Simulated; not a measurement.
Entries from a set of simulations; values are calculated unless marked as measured.

**SrCd (Pm-3m): from the cell to its phonons**

Symmetry: Pm-3m, No. 221, cubic system. Conventional cell: a = 3.976 Å, b = 3.976 Å, c = 3.976 Å, α = 90.00°, β = 90.00°, γ = 90.00°. Nearest to Sr lie 8 Cd at 3.44 Å. Cd has 8 Sr at 3.44 Å nearest. Farther neighbours are not listed.

```
method                                                  : DFT PBEsol, scalar-relativistic, plane waves, PAW; PAW set soft_1
program                                                 : unnamed code
settings of one run                                     : cutoff 420 eV, 12×12×12 k-mesh, 4×4×4 q-mesh, Methfessel-Paxton occupations, smearing width 0.2 eV, PAW set soft 1
cost                                                    : 4 runs, 9.1 min in all on 4 threads of Arm Neoverse V2, shared host (the runs of this entry)
notes                                                   : With no gap, or one that is small against the smearing, the frequencies hang on the k mesh and the smearing, most of all near Kohn anomalies. The PAW files were made for PBE and serve the other functionals too. These are harmonic frequencies at zero temperature: anharmonic shifts, linewidths and thermal expansion are left out.
space group after relaxation (within 0.01 Å)            : Pm-3m
volume per atom                                         : 31.4 Å³
electronic character                                    : no gap on this mesh
highest optical mode at the zone centre (no LO-TO term) : 106 cm⁻¹
lowest optical zone-centre mode                         : 106 cm⁻¹
lowest mode on the q mesh (acoustic modes at Γ apart)   : 32.2 cm⁻¹
highest frequency on the path or at a solved wavevector : 119 cm⁻¹
zero-point energy per atom                              : 14.6 meV
heat capacity at 300 K                                  : 24.6 J/(mol atoms K)
vibrational entropy at 300 K                            : 51.4 J/(mol atoms K)
Debye temperature (second moment)                       : 154 K
imaginary modes on the 4×4×4 q mesh                     : none
```

The structure is a minimum as far as tested: no mode is imaginary at the 10 irreducible wavevectors of the 4×4×4 mesh, and the softest away from the acoustic zeros lies at 32 cm⁻¹. The optical modes at Γ form one degenerate level at 106 cm⁻¹.

[Logs are printed without paths, hosts, clocks, repeated set-up lines and the standing remarks that a program may print on its own settings, such as how far it seeks lower states.]

[Hosts, paths, dates, database ids (printed as entryN), source tags and the programs' standing remarks are cut or masked in the printed files.]
